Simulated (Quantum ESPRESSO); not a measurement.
# AlP (F-43m): a volume series of phonon spectra, part 2 of 8

Which modes of AlP drive its thermal expansion?

Measurements to reproduce:
- heat capacity C_P per formula unit 42 J/mol/K and bulk modulus 86 GPa near room temperature (given in “High-Throughput Prediction of Finite-Temperature Properties using the Quasi-Harmonic Approximation”, 2016, arXiv:1603.06924)

Quantum ESPRESSO 7.5; DFT PBE, scalar-relativistic, plane waves, GBRV ultrasoft pseudopotentials.

So far. Step 2 (A first coarse run): The start is under 2.7 GPa at this level and looks like an insulator or semiconductor on this mesh.

The database entry behind the starting cell differs from later determinations by our own check (0.1 to 0.3 % short, probably kX units), so it need not match the best structure at ambient conditions.

## Step 3: Finding the static equilibrium

The vibrations must be taken about the equilibrium of this functional, not about the starting cell, so the structure is relaxed.

Contents of relax.in:

```
 &control
    calculation='vc-relax',
    prefix='x',
    outdir='./tmp',
    pseudo_dir='./pseudo',
    tprnfor=.true.,
    tstress=.true.,
    forc_conv_thr=2.0d-05,
    etot_conv_thr=1.0d-07,
    nstep=40,
 /
 &system
    ibrav=0,
    nat=2,
    ntyp=2,
    ecutwfc=40.0,
    ecutrho=240.0,
    occupations='fixed',
    nbnd=6,
 /
 &electrons
    conv_thr=1.0d-11,
    mixing_beta=0.7,
    electron_maxstep=100,
 /
 &ions
 /
 &cell
    press_conv_thr=0.1,
 /
ATOMIC_SPECIES
 Al     26.9815  Al.upf
 P      30.9738  P.upf
CELL_PARAMETERS angstrom
     0.000000000    2.725500000    2.725500000
     2.725500000    0.000000000    2.725500000
     2.725500000    2.725500000    0.000000000
ATOMIC_POSITIONS crystal
 Al     0.000000000   0.000000000   0.000000000
 P      0.250000000   0.250000000   0.250000000
K_POINTS automatic
 8 8 8 0 0 0
```

Launch:

```
OMP_NUM_THREADS=1 mpirun -n 8 pw.x -nk 8 -in relax.in > relax.out
```

The program printed:

```text
[banner, memory and clock lines left out]
Program PWSCF v.7.5

     Message from routine setup:
     using ibrav=0 with symmetry is DISCOURAGED, use correct ibrav instead

     G-vector sticks info

     bravais-lattice index     =            0
     lattice parameter (alat)  =       7.2838  a.u.
     unit-cell volume          =     273.2531 (a.u.)^3
     number of atoms/cell      =            2
     number of atomic types    =            2
     number of electrons       =         8.00
     number of Kohn-Sham states=            6
     kinetic-energy cutoff     =      40.0000  Ry
     charge density cutoff     =     240.0000  Ry
     scf convergence threshold =      1.0E-11
     mixing beta               =       0.7000
     number of iterations used =            8  plain     mixing
     energy convergence thresh.=      1.0E-07
     force convergence thresh. =      2.0E-05
     press convergence thresh. =      1.0E-01
     Exchange-correlation=  SLA  PW   PBX  PBC
                           (   1   4   3   4   0   0   0)
     nstep                     =           40

     celldm(1)=   7.283834  celldm(2)=   0.000000  celldm(3)=   0.000000
     celldm(4)=   0.000000  celldm(5)=   0.000000  celldm(6)=   0.000000

     crystal axes: (cart. coord. in units of alat)
               a(1) = (   0.000000   0.707107   0.707107 )
               a(2) = (   0.707107   0.000000   0.707107 )
               a(3) = (   0.707107   0.707107   0.000000 )

     reciprocal axes: (cart. coord. in units 2 pi/alat)
               b(1) = ( -0.707107  0.707107  0.707107 )
               b(2) = (  0.707107 -0.707107  0.707107 )
               b(3) = (  0.707107  0.707107 -0.707107 )

     PseudoPot. # 1 for Al read from file:
     ./pseudo/Al.upf
     Pseudo is Ultrasoft + core correction, Zval =  3.0
     Using radial grid of  893 points,  3 beta functions with:
                l(1) =   0
                l(2) =   1
                l(3) =   2
     Q(r) pseudized with  8 coefficients,  rinner =    0.900   0.900   0.900
                                                       0.900   0.900

     PseudoPot. # 2 for P  read from file:
     ./pseudo/P.upf
     Pseudo is Ultrasoft + core correction, Zval =  5.0
     Using radial grid of  903 points,  6 beta functions with:
                l(1) =   0
                l(2) =   0
                l(3) =   1
                l(4) =   1
                l(5) =   2
                l(6) =   2
     Q(r) pseudized with  8 coefficients,  rinner =    1.300   1.300   1.300
                                                       1.300   1.300

     atomic species   valence    mass     pseudopotential
     Al                3.00    26.98150     Al( 1.00)
     P                 5.00    30.97380     P ( 1.00)

     24 Sym. Ops. (no inversion) found

   Cartesian axes

     site n.     atom                  positions (alat units)
         1        Al     tau(   1) = (   0.0000000   0.0000000   0.0000000  )
         2        P      tau(   2) = (   0.3535534   0.3535534   0.3535534  )

     number of k points=    29
                       cart. coord. in units 2pi/alat
        k(    1) = (   0.0000000   0.0000000   0.0000000), wk =   0.0039062
        k(    2) = (   0.0883883   0.0883883  -0.0883883), wk =   0.0312500
        k(    3) = (   0.1767767   0.1767767  -0.1767767), wk =   0.0312500
        k(    4) = (   0.2651650   0.2651650  -0.2651650), wk =   0.0312500
        k(    5) = (  -0.3535534  -0.3535534   0.3535534), wk =   0.0156250
        k(    6) = (   0.1767767   0.0000000   0.0000000), wk =   0.0234375
        k(    7) = (   0.2651650   0.0883883  -0.0883883), wk =   0.0937500
        k(    8) = (   0.3535534   0.1767767  -0.1767767), wk =   0.0937500
        k(    9) = (  -0.2651650  -0.4419417   0.4419417), wk =   0.0937500
        k(   10) = (  -0.1767767  -0.3535534   0.3535534), wk =   0.0937500
        k(   11) = (  -0.0883883  -0.2651650   0.2651650), wk =   0.0937500
        k(   12) = (   0.0000000  -0.1767767   0.1767767), wk =   0.0468750
        k(   13) = (   0.3535534   0.0000000   0.0000000), wk =   0.0234375
        k(   14) = (   0.4419417   0.0883883  -0.0883883), wk =   0.0937500
        k(   15) = (  -0.1767767  -0.5303301   0.5303301), wk =   0.0937500
        k(   16) = (  -0.0883883  -0.4419417   0.4419417), wk =   0.0937500
[...]
Dense  grid:    17153 G-vectors     FFT dimensions: (  36,  36,  36)

     Smooth grid:     9377 G-vectors     FFT dimensions: (  30,  30,  30)

     Initial potential from superposition of free atoms

     starting charge       7.9974, renormalised to       8.0000
     Starting wfcs are    8 randomized atomic wfcs

     per-process dynamical memory:    20.9 Mb

     Self-consistent Calculation

     iteration #  1     ecut=    40.00 Ry     beta= 0.70
     Davidson diagonalization with overlap
     ethr =  1.00E-02,  avg # of iterations =  3.3

     total energy              =     -22.29608861 Ry
     estimated scf accuracy    <       0.09179519 Ry

     iteration #  2     ecut=    40.00 Ry     beta= 0.70
     Davidson diagonalization with overlap
     ethr =  1.15E-03,  avg # of iterations =  2.1

     total energy              =     -22.31495250 Ry
     estimated scf accuracy    <       0.01301834 Ry

     iteration #  3     ecut=    40.00 Ry     beta= 0.70
     Davidson diagonalization with overlap
     ethr =  1.63E-04,  avg # of iterations =  2.8

     total energy              =     -22.31699368 Ry
     estimated scf accuracy    <       0.00051704 Ry

     iteration #  4     ecut=    40.00 Ry     beta= 0.70
     Davidson diagonalization with overlap
     ethr =  6.46E-06,  avg # of iterations =  5.0

     total energy              =     -22.31703554 Ry
     estimated scf accuracy    <       0.00004742 Ry

     iteration #  5     ecut=    40.00 Ry     beta= 0.70
     Davidson diagonalization with overlap
     ethr =  5.93E-07,  avg # of iterations =  5.6

     total energy              =     -22.31706012 Ry
     estimated scf accuracy    <       0.00000073 Ry

     iteration #  6     ecut=    40.00 Ry     beta= 0.70
     Davidson diagonalization with overlap
     ethr =  9.14E-09,  avg # of iterations =  4.7

     total energy              =     -22.31706161 Ry
     estimated scf accuracy    <       0.00000002 Ry

     iteration #  7     ecut=    40.00 Ry     beta= 0.70
     Davidson diagonalization with overlap
     ethr =  2.33E-10,  avg # of iterations =  4.0

     total energy              =     -22.31706164 Ry
     estimated scf accuracy    <          7.3E-10 Ry

     iteration #  8     ecut=    40.00 Ry     beta= 0.70
[...]
l(1) =   0
                l(2) =   1
                l(3) =   2
     Q(r) pseudized with  8 coefficients,  rinner =    0.900   0.900   0.900
                                                       0.900   0.900

     PseudoPot. # 2 for P  read from file:
     ./pseudo/P.upf
     Pseudo is Ultrasoft + core correction, Zval =  5.0
     Using radial grid of  903 points,  6 beta functions with:
                l(1) =   0
                l(2) =   0
                l(3) =   1
                l(4) =   1
                l(5) =   2
                l(6) =   2
     Q(r) pseudized with  8 coefficients,  rinner =    1.300   1.300   1.300
                                                       1.300   1.300

     atomic species   valence    mass     pseudopotential
     Al                3.00    26.98150     Al( 1.00)
     P                 5.00    30.97380     P ( 1.00)

     24 Sym. Ops. (no inversion) found

   Cartesian axes

     site n.     atom                  positions (alat units)
         1        Al     tau(   1) = (   0.0000000  -0.0000000  -0.0000000  )
         2        P      tau(   2) = (   0.3570829   0.3570829   0.3570829  )

     number of k points=    29
                       cart. coord. in units 2pi/alat
[...]
k(   22) = (   0.3500587   0.1750294  -0.0000000), wk =   0.0937500
        k(   23) = (  -0.2625441  -0.4375734   0.6126028), wk =   0.1875000
        k(   24) = (  -0.1750294  -0.3500587   0.5250881), wk =   0.0937500
        k(   25) = (  -0.1750294  -0.5250881   0.7001175), wk =   0.0937500
        k(   26) = (  -0.0875147  -0.4375734   0.6126028), wk =   0.1875000
        k(   27) = (   0.0000000  -0.3500587   0.5250881), wk =   0.0937500
        k(   28) = (  -0.7001175   0.1750294   0.0000000), wk =   0.0468750
        k(   29) = (  -0.7001175   0.3500587   0.0000000), wk =   0.0234375

     Dense  grid:    17573 G-vectors     FFT dimensions: (  40,  40,  40)

     Smooth grid:     9577 G-vectors     FFT dimensions: (  30,  30,  30)

     Initial potential from superposition of free atoms

     starting charge       7.9974, renormalised to       8.0000
     Starting wfcs are    8 randomized atomic wfcs

     per-process dynamical memory:    29.7 Mb

     Self-consistent Calculation

[...]
c_bands:  1 eigenvalues not converged
[...]
total energy              =     -22.31775188 Ry
[...]
iteration #  4     ecut=    40.00 Ry     beta= 0.70
     Davidson diagonalization with overlap
     ethr =  5.37E-06,  avg # of iterations =  2.7

     total energy              =     -22.31777755 Ry
     estimated scf accuracy    <       0.00002012 Ry

     iteration #  5     ecut=    40.00 Ry     beta= 0.70
     Davidson diagonalization with overlap
     ethr =  2.52E-07,  avg # of iterations =  3.2

     total energy              =     -22.31778412 Ry
     estimated scf accuracy    <       0.00000011 Ry

     iteration #  6     ecut=    40.00 Ry     beta= 0.70
     Davidson diagonalization with overlap
     ethr =  1.42E-09,  avg # of iterations =  7.2

     total energy              =     -22.31778550 Ry
     estimated scf accuracy    <       0.00000002 Ry

     iteration #  7     ecut=    40.00 Ry     beta= 0.70
     Davidson diagonalization with overlap
     ethr =  2.06E-10,  avg # of iterations =  2.5

     total energy              =     -22.31778550 Ry
     estimated scf accuracy    <          6.8E-10 Ry

     iteration #  8     ecut=    40.00 Ry     beta= 0.70
     Davidson diagonalization with overlap
     ethr =  8.45E-12,  avg # of iterations =  3.8

     total energy              =     -22.31778550 Ry
     estimated scf accuracy    <          2.3E-11 Ry

     iteration #  9     ecut=    40.00 Ry     beta= 0.70
     Davidson diagonalization with overlap
     ethr =  2.85E-13,  avg # of iterations =  3.4

     total energy              =     -22.31778550 Ry
     estimated scf accuracy    <          1.2E-12 Ry

     iteration # 10     ecut=    40.00 Ry     beta= 0.70
     Davidson diagonalization with overlap
     ethr =  1.00E-13,  avg # of iterations =  1.4

     total energy              =     -22.31778550 Ry
     estimated scf accuracy    <          2.9E-13 Ry

     iteration # 11     ecut=    40.00 Ry     beta= 0.70
     Davidson diagonalization with overlap
     ethr =  1.00E-13,  avg # of iterations =  1.0

     End of self-consistent calculation

          k = 0.0000 0.0000 0.0000 (  1243 PWs)   bands (ev):

[...]
k = 0.0875 0.0875-0.0875 (  1215 PWs)   bands (ev):

[...]
k = 0.1750 0.1750-0.1750 (  1203 PWs)   bands (ev):

[...]
k = 0.2625 0.2625-0.2625 (  1191 PWs)   bands (ev):

[...]
k = 0.1750 0.0000 0.0000 (  1219 PWs)   bands (ev):

[...]
k = 0.2625 0.0875-0.0875 (  1208 PWs)   bands (ev):

[...]
k = 0.3501 0.1750-0.1750 (  1205 PWs)   bands (ev):

[...]
k = 0.0000-0.1750 0.1750 (  1217 PWs)   bands (ev):

[...]
k = 0.3501 0.0000 0.0000 (  1198 PWs)   bands (ev):

[...]
k = 0.4376 0.0875-0.0875 (  1208 PWs)   bands (ev):

[...]
k =-0.1750-0.5251 0.5251 (  1197 PWs)   bands (ev):

[...]
k =-0.0875-0.4376 0.4376 (  1194 PWs)   bands (ev):

[...]
k = 0.0000-0.3501 0.3501 (  1203 PWs)   bands (ev):

[...]
k = 0.5251 0.0000-0.0000 (  1206 PWs)   bands (ev):

[...]
k =-0.0875-0.6126 0.6126 (  1205 PWs)   bands (ev):

[...]
k =-0.0000-0.5251 0.5251 (  1202 PWs)   bands (ev):

[...]
k =-0.7001 0.0000 0.0000 (  1186 PWs)   bands (ev):

[...]
k = 0.3501 0.1750-0.0000 (  1210 PWs)   bands (ev):

[...]
k =-0.2625-0.4376 0.6126 (  1204 PWs)   bands (ev):

[...]
k =-0.1750-0.3501 0.5251 (  1198 PWs)   bands (ev):

[...]
k =-0.1750-0.5251 0.7001 (  1210 PWs)   bands (ev):

    -4.7722   0.2158   2.3260   2.8295   7.7878   8.6571

          k =-0.0875-0.4376 0.6126 (  1195 PWs)   bands (ev):

    -4.4316  -0.1232   1.6667   2.6663   8.1709   9.9675

          k = 0.0000-0.3501 0.5251 (  1195 PWs)   bands (ev):

    -4.5505   0.0075   1.5184   2.9829   8.6189  10.3418

          k =-0.7001 0.1750 0.0000 (  1196 PWs)   bands (ev):

    -4.3217  -0.3076   2.1857   2.3276   7.4589   8.3353

          k =-0.7001 0.3501 0.0000 (  1216 PWs)   bands (ev):

    -4.2981  -0.0986   1.6885   2.0280   9.1067  10.5612

     highest occupied, lowest unoccupied level (ev):     4.7791    6.4091

!    total energy              =     -22.31778550 Ry
     estimated scf accuracy    <          2.2E-15 Ry

     The total energy is the sum of the following terms:
     one-electron contribution =       3.31179793 Ry
     hartree contribution      =       1.88896646 Ry
     xc contribution           =     -10.22250648 Ry
     ewald contribution        =     -17.29604341 Ry

     convergence has been achieved in  11 iterations

     Forces acting on atoms (cartesian axes, Ry/au):

     atom    1 type  1   force =    -0.00000000   -0.00000000    0.00000000
     atom    2 type  2   force =     0.00000000   -0.00000000   -0.00000000

     Total force =     0.000000     Total SCF correction =     0.000000

     Computing stress (Cartesian axis) and pressure

          total   stress  (Ry/bohr**3)                   (kbar)     P=        0.04
   0.00000024   0.00000000   0.00000000            0.04        0.00        0.00
   0.00000000   0.00000024  -0.00000000            0.00        0.04       -0.00
   0.00000000  -0.00000000   0.00000024            0.00       -0.00        0.04

     XML data file, charge density, pseudopotentials, collected wavefunctions
```

Run time: 5.3 s. Hardware: 8 MPI ranks of Arm Neoverse V2, shared host; 42 s of CPU time.

The steps of the relaxation:

```csv
step,energy less that of the first step (eV),largest force (eV/Å),volume (Å³)
1,0.0000,0.0000,40.49
2,-0.0068,0.0000,41.04
3,-0.0097,0.0000,41.64
4,-0.0098,0.0000,41.72
5,-0.0098,0.0000,41.72
6,-0.0098,0.0000,41.72
```

```csv
"conventional cell, symmetrised",before,after,change
a (Å),5.451,5.505,+1.0 %
b (Å),5.451,5.505,+1.0 %
c (Å),5.451,5.505,+1.0 %
volume (Å³/atom),20.25,20.86,+3.0 %
```

The relaxed structure:

```xyz
2
Lattice="0.0000 2.7527 2.7527 2.7527 0.0000 2.7527 2.7527 2.7527 0.0000" Properties=species:S:1:pos:R:3 pbc="T T T"
Al    0.0000    0.0000    0.0000
P     1.3764    1.3764    1.3764
```

This step gave:

| Item | Value |
| --- | --- |
| volume per atom | 20.86 Å³ |
| pressure | 0.004 GPa |
| gap on the k-mesh | 1.63 eV |

After the last step pw.x solved the final cell once more on a basis chosen for it, which moves the energy without moving the atoms.

[end of part 2 of 8]

[Logs are printed without paths, hosts, clocks, repeated set-up lines and the standing remarks that a program may print on its own settings, such as how far it seeks lower states.]

[Hosts, paths, dates, database ids (printed as entryN), source tags and the programs' standing remarks are cut or masked in the printed files.]

[A step with changed settings may run another functional than the one named; its input shows which.]

[Of the runs on displaced cells, only some may be shown.]
